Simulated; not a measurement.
Consider FeP, space group Pnma.

It takes space group Pnma (No. 62, orthorhombic). The conventional cell has a = 5.187 Å, b = 3.093 Å, c = 5.793 Å, α = 90.00°, β = 90.00°, γ = 90.00°. Nearest to Fe lie 6 P at 2.26 to 2.35 Å. Nearest to P lie 6 Fe at 2.26 to 2.35 Å. Farther neighbours are not listed.

```cif
data_structure
_symmetry_space_group_name_H-M 'P 1'
_symmetry_Int_Tables_number 1
_cell_length_a 5.1870
_cell_length_b 3.0930
_cell_length_c 5.7930
_cell_angle_alpha 90.000
_cell_angle_beta 90.000
_cell_angle_gamma 90.000
_cell_volume 92.94
loop_
_atom_site_label
_atom_site_type_symbol
_atom_site_fract_x
_atom_site_fract_y
_atom_site_fract_z
_atom_site_occupancy
Fe1 Fe 0.99500 0.75000 0.20000 1
Fe2 Fe 0.00500 0.25000 0.80000 1
Fe3 Fe 0.50500 0.25000 0.70000 1
Fe4 Fe 0.49500 0.75000 0.30000 1
P5 P 0.81000 0.75000 0.57000 1
P6 P 0.19000 0.25000 0.43000 1
P7 P 0.69000 0.25000 0.07000 1
P8 P 0.31000 0.75000 0.93000 1
```

Computed with an electronic-structure code: PBE; plane-wave spin-polarised DFT, collinear, default PAW files, self-consistent single point. Run with cutoff 420 eV, 8×12×6 k-mesh, Fermi-Dirac occupations, smearing width 0.05 eV, initial order ferro ++++, supercell matrix ([1, 0, 0], [0, 1, 0], [0, 0, 1]), start orbitals atoms, starting moments 2.8 2.8 2.8 2.8 0 0 0 0 μB. The run is spin-polarised. Functional: PBE. The cell is a database entry; whether it is the phase that this substance takes at low temperature was not checked, so the results belong to this structure alone.

In doubt: warnings of the run leave room for a lower electronic state, so energies may not be the lowest and differences between runs may mislead.

Question: Give the site moment at this level of theory.

The site moments add up to 1.75 μB, as the cell's moment does. Symmetry leaves 2 kinds of site among the 8 atoms, and equivalent atoms carry values of equal size. Of the site moment by atom, the largest in size is 0.459 μB, on Fe1.

Site moment by atom:

| atom | site moment (μB) |
| --- | --- |
| Fe1 | 0.459 |
| Fe2 | 0.459 |
| Fe3 | 0.459 |
| Fe4 | 0.459 |
| P5 | -0.021 |
| P6 | -0.021 |
| P7 | -0.021 |
| P8 | -0.021 |

Measured cost: 32 s on 4 threads of Arm Neoverse V1, shared host (SCF, PBE, spin-polarised, FeP, 8 atoms, k-mesh 8×12×6, cutoff 420 eV).

[Logs and program files are shortened in this print: banners, set-up blocks, solver, clock and traceback lines can be left out without a mark of their own.]

[Logs are printed without paths, hosts, clocks, repeated set-up lines and the standing remarks that a program may print on its own settings, such as how far it seeks lower states.]

[Hosts, paths, dates, database ids (printed as entryN), source tags and the programs' standing remarks are cut or masked in the printed files.]

[Where a cell is said to come from a database of computed structures, the database is the Materials Project.]
